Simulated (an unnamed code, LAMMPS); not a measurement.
# Zn in place of Ga at several sites of Ga2O3 with crystalline order left by the classical run (95 atoms)

At which site of Ga2O3 with crystalline order left by the classical run (95 atoms) does Zn in place of Ga cost least, and what about the site decides it?

Main program and level: unnamed code; Kohn-Sham DFT, PBE, PAW (set soft_1), plane waves.

## (1) The starting structure

The cell holds 95 atoms: 38 Ga and 57 O. Cell: a = 10.645 Å, b = 10.645 Å, c = 10.645 Å, α = 90.0°, β = 90.0°, γ = 90.0°. 95 atoms (38 Fe, 57 O) placed at random at 4.21 g/cm³, melted at 5000 K for 10 ps at fixed volume with the Morse and Coulomb pair potential with partial charges (Pedone, Malavasi, Menziani, Cormack and Segre, J. Phys. Chem. B 110, 11780 (2006)). Quenched from 5000 K to 300 K at 50 K/ps and fixed volume, held 5 ps, then minimised at fixed cell. Then Fe was replaced by Ga and the cell scaled by 1.003 (the potential has no terms for the new elements, so the cell is a start for a DFT relaxation).

Limits known from the start: The quench rate of 50 K/ps is many orders above laboratory rates, so the cell is likely richer in defects and strain than a real sample. The starting topology of bonds comes from the classical model, and needn't be the one that DFT or experiment would give. Only the Γ point is sampled, in a cell whose shortest periodic width is 11 Å.

## (2) Single point at the start

The forces at the start show how far the geometry lies from a minimum of this functional.

Input file input.yaml:

```yaml
crystal:
  lattice:
    - [10.64534, 0.0, 0.0]
    - [0.0, 10.64534, 0.0]
    - [0.0, 0.0, 10.64534]
  atoms:
    - { symbol: Ga, position: [0.8401, 0.09468, 0.43161] }
    - { symbol: Ga, position: [0.61114, 0.93082, 0.26021] }
    - { symbol: Ga, position: [0.32373, 0.57638, 0.88768] }
    - { symbol: Ga, position: [0.85042, 0.66376, 0.28081] }
    - { symbol: Ga, position: [0.04363, 0.70058, 0.02639] }
    - { symbol: Ga, position: [0.0535, 0.9163, 0.24972] }
    - { symbol: Ga, position: [0.08798, 0.26925, 0.23452] }
    - { symbol: Ga, position: [0.08412, 0.3092, 0.62958] }
    - { symbol: Ga, position: [0.11843, 0.5169, 0.45233] }
    - { symbol: Ga, position: [0.58909, 0.65128, 0.33834] }
    - { symbol: Ga, position: [0.62457, 0.49908, 0.82594] }
    - { symbol: Ga, position: [0.63358, 0.00468, 0.69091] }
    - { symbol: Ga, position: [0.05445, 0.51263, 0.82796] }
    - { symbol: Ga, position: [0.12957, 0.7398, 0.65389] }
    - { symbol: Ga, position: [0.55646, 0.41895, 0.15103] }
    - { symbol: Ga, position: [0.80168, 0.96704, 0.97345] }
    - { symbol: Ga, position: [0.31664, 0.8249, 0.07172] }
    - { symbol: Ga, position: [0.08253, 0.97386, 0.97753] }
    - { symbol: Ga, position: [0.29066, 0.78432, 0.37741] }
    - { symbol: Ga, position: [0.8414, 0.83552, 0.49988] }
    - { symbol: Ga, position: [0.2984, 0.27371, 0.96248] }
    - { symbol: Ga, position: [0.29134, 0.54259, 0.15767] }
    - { symbol: Ga, position: [0.82693, 0.45671, 0.06929] }
    - { symbol: Ga, position: [0.33289, 0.32769, 0.39379] }
    - { symbol: Ga, position: [0.12404, 0.08907, 0.44398] }
    - { symbol: Ga, position: [0.84124, 0.38292, 0.36442] }
    - { symbol: Ga, position: [0.57905, 0.20097, 0.93452] }
    - { symbol: Ga, position: [0.77795, 0.27374, 0.68252] }
    - { symbol: Ga, position: [0.02772, 0.24647, 0.91778] }
    - { symbol: Ga, position: [0.60257, 0.71624, 0.04483] }
    - { symbol: Ga, position: [0.84875, 0.5646, 0.57829] }
    - { symbol: Ga, position: [0.29529, 0.05901, 0.72718] }
    - { symbol: Ga, position: [0.36931, 0.35313, 0.68026] }
    - { symbol: Ga, position: [0.81116, 0.17707, 0.15592] }
    - { symbol: Ga, position: [0.0225, 0.02774, 0.70842] }
    - { symbol: Ga, position: [0.36748, 0.07828, 0.20015] }
    - { symbol: Ga, position: [0.57886, 0.20635, 0.41941] }
    - { symbol: Ga, position: [0.83351, 0.76057, 0.78622] }
    - { symbol: O, position: [0.70755, 0.13985, 0.5787] }
    - { symbol: O, position: [0.42439, 0.6944, 0.98601] }
    - { symbol: O, position: [0.45833, 0.0011, 0.69377] }
    - { symbol: O, position: [0.94898, 0.53116, 0.39619] }
    - { symbol: O, position: [0.73958, 0.95075, 0.39506] }
    - { symbol: O, position: [0.15146, 0.26526, 0.06538] }
    - { symbol: O, position: [0.23706, 0.18882, 0.32365] }
    - { symbol: O, position: [0.68178, 0.29268, 0.07183] }
    - { symbol: O, position: [0.96267, 0.01626, 0.53528] }
    - { symbol: O, position: [0.1665, 0.91241, 0.6811] }
    - { symbol: O, position: [0.94858, 0.21052, 0.72539] }
    - { symbol: O, position: [0.91942, 0.33244, 0.194] }
    - { symbol: O, position: [0.98454, 0.08743, 0.28641] }
    - { symbol: O, position: [0.46713, 0.77388, 0.38514] }
    - { symbol: O, position: [0.6548, 0.53749, 0.0039] }
    - { symbol: O, position: [0.18985, 0.93383, 0.37933] }
    - { symbol: O, position: [0.38686, 0.42497, 0.02903] }
    - { symbol: O, position: [0.20974, 0.99096, 0.12841] }
    - { symbol: O, position: [0.6774, 0.74866, 0.20889] }
    - { symbol: O, position: [0.74944, 0.21838, 0.33738] }
    - { symbol: O, position: [0.46732, 0.5712, 0.22264] }
    - { symbol: O, position: [0.92985, 0.40139, 0.9247] }
    - { symbol: O, position: [0.68114, 0.06988, 0.86037] }
    - { symbol: O, position: [0.92705, 0.12326, 0.01181] }
    - { symbol: O, position: [0.71885, 0.49062, 0.25916] }
    - { symbol: O, position: [0.18121, 0.81837, 0.95581] }
    - { symbol: O, position: [0.77787, 0.39186, 0.54117] }
    - { symbol: O, position: [0.38441, 0.22535, 0.80719] }
    - { symbol: O, position: [0.14833, 0.09547, 0.86101] }
    - { symbol: O, position: [0.20839, 0.44277, 0.29416] }
    - { symbol: O, position: [0.20095, 0.61392, 0.75953] }
    - { symbol: O, position: [0.7443, 0.66961, 0.44868] }
    - { symbol: O, position: [0.23614, 0.72384, 0.20632] }
    - { symbol: O, position: [0.65806, 0.32446, 0.80489] }
    - { symbol: O, position: [0.19372, 0.67493, 0.48729] }
    - { symbol: O, position: [0.16547, 0.35475, 0.81386] }
    - { symbol: O, position: [0.7216, 0.02191, 0.13265] }
    - { symbol: O, position: [0.17528, 0.56079, 0.00876] }
    - { symbol: O, position: [0.45586, 0.28505, 0.53355] }
    - { symbol: O, position: [0.48206, 0.3253, 0.28985] }
    [... 11 atom lines left out ...]
    - { symbol: O, position: [0.00263, 0.47295, 0.6465] }
    - { symbol: O, position: [0.44609, 0.48989, 0.77751] }
    - { symbol: O, position: [0.967, 0.66602, 0.86742] }
    - { symbol: O, position: [0.7214, 0.80243, 0.93581] }
    - { symbol: O, position: [0.75026, 0.87442, 0.65987] }
    - { symbol: O, position: [0.23392, 0.39808, 0.54518] }
kpoints:
  mp_grid: { grid: [1, 1, 1] }
hamiltonian:
  xc: pbe
  pseudopotentials: { kind: paw, paw: { folder: soft_1 } }
scf:
  occupations: { method: gaussian, width: 0.025 }
output:
  forces: true
```

Command:

```console
> dft run input.yaml --threads 4 --pin off --max-ram 8192MiB --backend cpu --events-out ev --progress --plain --runs-dir out
```

Numbers of over 12 decimals in the logs are rounded to 6 here.

What it wrote:

```text
Engine: dft, aarch64-unknown-linux-gnu
Pseudopotentials: kind: paw
Pseudopotential: Ga, paw, valence charge 13, recommended cutoff 420 eV (normal), soft_1/Ga.paw
Pseudopotential: O, paw, valence charge 6, recommended cutoff 420 eV (normal), soft_1/O.paw
Functional definition: PBE
  parameter kappa = 0.804
  parameter beta = 0.066725
  exchange = pbe_x(kappa = kappa, mu = beta*pi^2/3)
  correlation = pbe_c(beta = beta)
Crystal: 95 atoms, lattice volume = 1206.365 Å³
Basis set: ecut = 420 eV, 23583 PW (Γ), exchange–correlation on 144×144×144 points (8 copies of the dense FFT grid, shifted against one another)
Bands: 513, of which v1, the nominal top of the filled ones, is band 418 counted from 1 (417 counted from 0)
Symmetry: 1 space group operations
Space group: P1 (ITA 1), of the structure as read, at distance tolerance 1.1e-4 Å
k-points: 1
Non-local potential: Ga, projectors of the file, l = 0: 2, l = 1: 2, l = 2: 3, l = 3: 1
Non-local potential: O, projectors of the file, l = 0: 2, l = 1: 2, l = 2: 1
PAW form: soft (Blöchl's): semilocal exchange-correlation on the pseudo side does not see the compensation charge
PAW one-centre angular grid: Ga, 590 points (default); XC on 64 Gauss nodes
PAW one-centre angular grid: O, 110 points (default); XC on 64 Gauss nodes
Initial density: superposition of atomic densities (chi_scale 0.1, normalization cell, long waves kept (reshape's long-wave potential 0.14 eV rms))
Initial wavefunctions: pseudopotential atomic-orbital guess
Functional: x = pbe(κ = 0.804, μ = 0.219515), c = pbe(β = 0.066725)
SCF iter   1: F=—  HF=-176134.529990 eV  |F-HF|=—  |Δ(HF+E_count)|=         —  Δρ=1.07e-1  dr2=6.43e1  ethr=3.10e-3  ⟨swp⟩=5.0  Hψ=1568  notcnv=0  defer=48
preconditioner: auto → Resta (q_TF=auto, 2.567 Å⁻¹)  ε∞=4.1  [insulator: Δε(μ)=1.218 eV  Ē_g=17.577 eV  σ=0.025 eV  W_gap=1.00  n_scr=340 (ndim 8)  ℏωp=30.9 eV  f_vac=0.074  D(μ)=0.00/eV (n_scr^D=0)  ε∞_Penn≈4.1]
SCF iter   2: F=—  HF=-176117.743348 eV  |F-HF|=—  |Δ(HF+E_count)|=    1.68e1  Δρ=4.84e-2  dr2=1.35e1  ethr=3.10e-3  ⟨swp⟩=2.0  Hψ=961  notcnv=0  defer=87
SCF iter   3: F=—  HF=-176112.947568 eV  |F-HF|=—  |Δ(HF+E_count)|=    4.80e0  Δρ=1.61e-2  dr2=2.62e0  ethr=1.61e-3  ⟨swp⟩=3.0  Hψ=804  notcnv=0  defer=59
automatic band count: iteration 3 solves 485 bands in place of 513: the levels show a gap, and the empty bands left out lie too high to hold charge; the band table lists the bands solved (type scf.n_extra_bands for more)
SCF iter   4: F=—  HF=-176112.251460 eV  |F-HF|=—  |Δ(HF+E_count)|=   6.96e-1  Δρ=4.94e-3  dr2=2.93e-1  ethr=3.13e-4  ⟨swp⟩=3.0  Hψ=932  notcnv=0  defer=59
SCF iter   5: F=—  HF=-176112.379682 eV  |F-HF|=—  |Δ(HF+E_count)|=   1.28e-1  Δρ=3.54e-3  dr2=1.32e-1  ethr=3.51e-5  ⟨swp⟩=3.0  Hψ=851  notcnv=0  defer=59
SCF iter   6: F=—  HF=-176112.420277 eV  |F-HF|=—  |Δ(HF+E_count)|=   4.06e-2  Δρ=1.45e-3  dr2=2.47e-2  ethr=1.58e-5  ⟨swp⟩=2.0  Hψ=800  notcnv=0  defer=59
SCF iter   7: F=—  HF=-176112.420665 eV  |F-HF|=—  |Δ(HF+E_count)|=   3.88e-4  Δρ=4.30e-4  dr2=3.60e-3  ethr=2.96e-6  ⟨swp⟩=2.0  Hψ=930  notcnv=0  defer=59
SCF iter   8: F=—  HF=-176112.423944 eV  |F-HF|=—  |Δ(HF+E_count)|=   3.28e-3  Δρ=2.46e-4  dr2=9.01e-4  ethr=4.30e-7  ⟨swp⟩=2.0  Hψ=790  notcnv=0  defer=59
SCF iter   9: F=—  HF=-176112.424295 eV  |F-HF|=—  |Δ(HF+E_count)|=   3.51e-4  Δρ=1.64e-4  dr2=3.48e-4  ethr=1.08e-7  ⟨swp⟩=2.0  Hψ=844  notcnv=0  defer=59
SCF iter  10: F=—  HF=-176112.424352 eV  |F-HF|=—  |Δ(HF+E_count)|=   5.68e-5  Δρ=4.82e-5  dr2=4.15e-5  ethr=4.16e-8  ⟨swp⟩=2.0  Hψ=791  notcnv=0  defer=59
SCF iter  11: F=—  HF=-176112.425667 eV  |F-HF|=—  |Δ(HF+E_count)|=   1.31e-3  Δρ=6.73e-5  dr2=5.03e-5  ethr=4.97e-9  ⟨swp⟩=2.0  Hψ=843  notcnv=0  defer=59
SCF iter  12: F=—  HF=-176112.425662 eV  |F-HF|=—  |Δ(HF+E_count)|=   4.34e-6  Δρ=1.30e-5  dr2=2.08e-6  ethr=4.97e-9  ⟨swp⟩=2.0  Hψ=790  notcnv=0  defer=59
SCF iter  13: F=—  HF=-176112.425662 eV  |F-HF|=—  |Δ(HF+E_count)|=   8.96e-9  Δρ=5.26e-6  dr2=3.79e-7  ethr=2.49e-10  ⟨swp⟩=2.0  Hψ=836  notcnv=0  defer=59
SCF iter  14: F=—  HF=-176112.425663 eV  |F-HF|=—  |Δ(HF+E_count)|=   1.92e-7  Δρ=3.13e-6  dr2=1.24e-7  ethr=1.20e-11  ⟨swp⟩=4.0  Hψ=1518  notcnv=0
SCF iter  15: F=-176112.425663 eV  HF=-176112.425663 eV  |F-HF|=4.25e-9  |Δ(HF+E_count)|=   4.05e-8  Δρ=1.16e-6  dr2=1.98e-8  ethr=1.20e-11  ⟨swp⟩=4.0  Hψ=1320  notcnv=0
SCF 1 converged in 15 iterations: F = -176112.425663 eV  dr2 = 1.98e-8
  greatest PAW one-centre occupation: 0.998 electrons in one spin orbital (limit 2), on the Ga atom at site 25 (counted from 0), in its partial waves of l = 2
SCF converged after 15 iterations
Free energy (F): -176112.425663 eV
Harris-Foulkes:  -176112.425663 eV  (|F-HF|=4.25e-9)
Internal energy: -176112.425663 eV  (E = F + TS)
E sigma→0 (E₀):  -176112.425663 eV
Fermi energy:    6.396780 eV
--- Per-component energies (eV) ---
  E_band       = -3007.117010
  E_kinetic    = 13703.264921
  E_local      = -86487.625114  (includes V_loc(G=0)·N_el)
  E_nonlocal   = -342.805796
  E_hartree    = 47914.695669
  E_xc         = -6368.422417
  E_vxc        = -7191.319308  (∫ρ·V_xc dr)
  E_paw        = -85281.737586  (= ΣΔE_a)
  E_vpaw       = -18518.059558  (= ΣTr[D̂ρ^β])
  E_aug_tail   = 0.035606  (compensation charges beyond the density's cutoff)
  E_ewald      = -59249.830945
  E_smearing   = -0.000000  (= −TS)
  E_closure    = -0.000000  (closes the sum)
  Σ components = -176112.425663   (vs F -176112.425663, Δ=0.00e0)
--- Forces (eV/Å), atoms counted from 1 ---
  atom   1  Ga     0.23397357    -0.26555262    -0.05430102
  atom   2  Ga    -0.13724948     0.44745217    -0.20963672
  atom   3  Ga     0.19696973     0.31047640     0.32953740
  atom   4  Ga     0.71229058     0.02637505     0.10889835
  atom   5  Ga     0.41191284     0.42183156    -0.31703268
  atom   6  Ga    -0.08920187     0.37354377    -0.09812568
  atom   7  Ga     0.43514360    -0.14508025     0.13970900
  atom   8  Ga    -0.59066145    -0.05356774    -0.40563784
  atom   9  Ga     0.47687023     0.03904498    -0.43289639
  atom  10  Ga    -1.17923398     0.21111595    -0.27893212
  atom  11  Ga     0.34982503    -0.19394673    -0.51061981
  atom  12  Ga    -0.38422403     0.23767336     0.60934213
  atom  13  Ga    -0.06717311    -0.41548856    -0.49947432
  atom  14  Ga     0.67798531     0.03736356    -0.21574173
[...]
atom  94  O     -0.06255900    -0.27737495     0.04114632
  atom  95  O      0.54585654    -0.08481034     0.12125138
  max |Σ_I F_I| component: 2.58e-5 eV/Å
```

Elapsed: 28 s, on 4 threads of Arm Neoverse V1, shared host; peak memory 1.8 GiB; 1.8 min of CPU time.

The r.m.s. force at the start is 0.36 eV/Å.

## (3) Relaxation

With the cell held, the atoms are moved downhill towards a nearby minimum.

Input file input.yaml:

```yaml
crystal:
  lattice:
    - [10.64534, 0.0, 0.0]
    - [0.0, 10.64534, 0.0]
    - [0.0, 0.0, 10.64534]
  atoms:
    [... the 95 atom lines of step 2 ...]
kpoints:
  mp_grid: { grid: [1, 1, 1] }
hamiltonian:
  xc: pbe
  pseudopotentials: { kind: paw, paw: { folder: soft_1 } }
scf:
  occupations: { method: gaussian, width: 0.025 }
output:
  forces: true
relax:
  f_tol: 0.05
  max_steps: 120
```

What it wrote:

```text
[...]
Crystal: 95 atoms, lattice volume = 1206.365 Å³
Basis set: ecut = 420 eV, 23583 PW (Γ), exchange–correlation on 144×144×144 points (8 copies of the dense FFT grid, shifted against one another)
Bands: 513, of which v1, the nominal top of the filled ones, is band 418 counted from 1 (417 counted from 0)
Symmetry: 1 space group operations
[...]
k-points: 1
[...]
SCF iter   1: F=—  HF=-176134.529991 eV  |F-HF|=—  |Δ(HF+E_count)|=         —  Δρ=1.07e-1  dr2=6.43e1  ethr=3.10e-3  ⟨swp⟩=5.0  Hψ=1568  notcnv=0  defer=48
[...]
SCF iter  10: F=-176112.425645 eV  HF=-176112.425635 eV  |F-HF|=1.06e-5  |Δ(HF+E_count)|=   4.77e-5  Δρ=4.81e-5  dr2=4.15e-5  ethr=7.48e-9  ⟨swp⟩=2.0  Hψ=1726  notcnv=0
SCF 1 converged in 10 iterations: F = -176112.425645 eV  dr2 = 4.15e-5
[...]
relax step   1: F+E_penalty+E_count = -176112.42564544 eV  Δ(F+E_penalty+E_count) = +0.000e0 eV  max|allowed force component| = 1.220e0 eV/Å  Δτ_max = 0.0000 Å  (10 SCF iters, dr2 threshold 6.25e-5 eV, accepted)
[...]
relax step   2: F+E_penalty+E_count = -176113.98392548 eV  Δ(F+E_penalty+E_count) = -1.558e0 eV  max|allowed force component| = 7.327e-1 eV/Å  Δτ_max = 0.1435 Å  (8 SCF iters, dr2 threshold 9.31e-5 eV, accepted)
[...]
relax step   3: F+E_penalty+E_count = -176115.44378728 eV  Δ(F+E_penalty+E_count) = -1.460e0 eV  max|allowed force component| = 5.971e-1 eV/Å  Δτ_max = 0.2000 Å  (8 SCF iters, dr2 threshold 3.36e-5 eV, accepted)
relax step   4: F+E_penalty+E_count = -176116.65637486 eV  Δ(F+E_penalty+E_count) = -1.213e0 eV  max|allowed force component| = 4.798e-1 eV/Å  Δτ_max = 0.2000 Å  (8 SCF iters, dr2 threshold 1.00e-4 eV, accepted)
relax step   5: F+E_penalty+E_count = -176117.34595659 eV  Δ(F+E_penalty+E_count) = -6.896e-1 eV  max|allowed force component| = 2.876e-1 eV/Å  Δτ_max = 0.2000 Å  (8 SCF iters, dr2 threshold 1.00e-4 eV, accepted)
relax step   6: F+E_penalty+E_count = -176117.74911542 eV  Δ(F+E_penalty+E_count) = -4.032e-1 eV  max|allowed force component| = 2.455e-1 eV/Å  Δτ_max = 0.2000 Å  (8 SCF iters, dr2 threshold 2.97e-5 eV, accepted)
relax step   7: F+E_penalty+E_count = -176117.99565840 eV  Δ(F+E_penalty+E_count) = -2.465e-1 eV  max|allowed force component| = 3.728e-1 eV/Å  Δτ_max = 0.1949 Å  (8 SCF iters, dr2 threshold 2.17e-5 eV, accepted)
relax step   8: F+E_penalty+E_count = -176118.30038195 eV  Δ(F+E_penalty+E_count) = -3.047e-1 eV  max|allowed force component| = 2.479e-1 eV/Å  Δτ_max = 0.2000 Å  (8 SCF iters, dr2 threshold 1.00e-4 eV, accepted)
relax step   9: F+E_penalty+E_count = -176118.45135073 eV  Δ(F+E_penalty+E_count) = -1.510e-1 eV  max|allowed force component| = 1.198e-1 eV/Å  Δτ_max = 0.2000 Å  (8 SCF iters, dr2 threshold 2.72e-5 eV, accepted)
relax step  10: F+E_penalty+E_count = -176118.52233167 eV  Δ(F+E_penalty+E_count) = -7.098e-2 eV  max|allowed force component| = 2.286e-1 eV/Å  Δτ_max = 0.1954 Å  (9 SCF iters, dr2 threshold 3.35e-6 eV, accepted)
relax step  11: F+E_penalty+E_count = -176118.61008027 eV  Δ(F+E_penalty+E_count) = -8.775e-2 eV  max|allowed force component| = 1.524e-1 eV/Å  Δτ_max = 0.2000 Å  (8 SCF iters, dr2 threshold 1.22e-5 eV, accepted)
relax step  12: F+E_penalty+E_count = -176118.68875380 eV  Δ(F+E_penalty+E_count) = -7.867e-2 eV  max|allowed force component| = 1.148e-1 eV/Å  Δτ_max = 0.2000 Å  (8 SCF iters, dr2 threshold 1.03e-5 eV, accepted)
relax step  13: F+E_penalty+E_count = -176118.70942809 eV  Δ(F+E_penalty+E_count) = -2.067e-2 eV  max|allowed force component| = 3.460e-1 eV/Å  Δτ_max = 0.1957 Å  (8 SCF iters, dr2 threshold 5.86e-6 eV, accepted)
relax step  14: F+E_penalty+E_count = -176118.77985680 eV  Δ(F+E_penalty+E_count) = -7.043e-2 eV  max|allowed force component| = 8.533e-2 eV/Å  Δτ_max = 0.1936 Å  (6 SCF iters, dr2 threshold 6.79e-5 eV, accepted)
[...]
relax step  15: F+E_penalty+E_count = -176118.78633743 eV  Δ(F+E_penalty+E_count) = -6.481e-3 eV  max|allowed force component| = 2.825e-2 eV/Å  Δτ_max = 0.0310 Å  (9 SCF iters, accepted)
SCF converged after 9 iterations
Free energy (F): -176118.786337 eV
[...]
Internal energy: -176118.786337 eV  (E = F + TS)
E sigma→0 (E₀):  -176118.786337 eV
Fermi energy:    6.657096 eV
[...]
--- Forces (eV/Å), atoms counted from 1 ---
  atom   1  Ga    -0.00686001     0.00093287    -0.00427928
  atom   2  Ga    -0.00914699     0.00935004    -0.02184569
  atom   3  Ga    -0.00314649    -0.00771094     0.00347008
  atom   4  Ga    -0.01182047    -0.00720822     0.01795497
  atom   5  Ga     0.01448043     0.00959147    -0.00622963
  atom   6  Ga     0.02718510     0.00664676    -0.00694914
  atom   7  Ga     0.00474330     0.00087331     0.00093548
  atom   8  Ga     0.00347853    -0.00382379     0.00028829
  atom   9  Ga    -0.00993760    -0.01287309    -0.00331128
  atom  10  Ga     0.00358610    -0.00451357    -0.00351825
  atom  11  Ga     0.00584265    -0.00812517     0.00323846
  atom  12  Ga    -0.01340131     0.00553108    -0.00030106
  atom  13  Ga    -0.00903757    -0.00180236     0.00178033
  atom  14  Ga    -0.01091837     0.01404783     0.01188741
[...]
atom  94  O      0.00233852    -0.01600404     0.00522408
  atom  95  O      0.00188233     0.01023492     0.00596152
  max |Σ_I F_I| component: 2.36e-5 eV/Å
--- Relaxed structure (15 steps of the walk, 15 accepted, 0 SCFs on fresh bases) ---
  F+E_penalty+E_count = -176118.78633743 eV   max|allowed force component| = 2.825e-2 eV/Å
  atoms:
    - { symbol: Ga, position: [0.883054, 0.098239, 0.419662] }
    - { symbol: Ga, position: [0.667201, 0.928217, 0.238528] }
    - { symbol: Ga, position: [0.307051, 0.636397, 0.890929] }
    - { symbol: Ga, position: [0.862057, 0.652708, 0.298523] }
[...]
- { symbol: O, position: [0.162019, 0.391758, 0.557306] }
```

Elapsed: 4.4 min, on 4 threads; peak memory 1.9 GiB; 17 min of CPU time.

The relaxation converged after 15 steps, 6.36 eV below its start, with a largest force component of 0.028 eV/Å.

[end of part 1 of 3]

[Logs are printed without paths, hosts, clocks, repeated set-up lines and the standing remarks that a program may print on its own settings, such as how far it seeks lower states.]

[Hosts, paths, dates, database ids (printed as entryN), source tags and the programs' standing remarks are cut or masked in the printed files.]
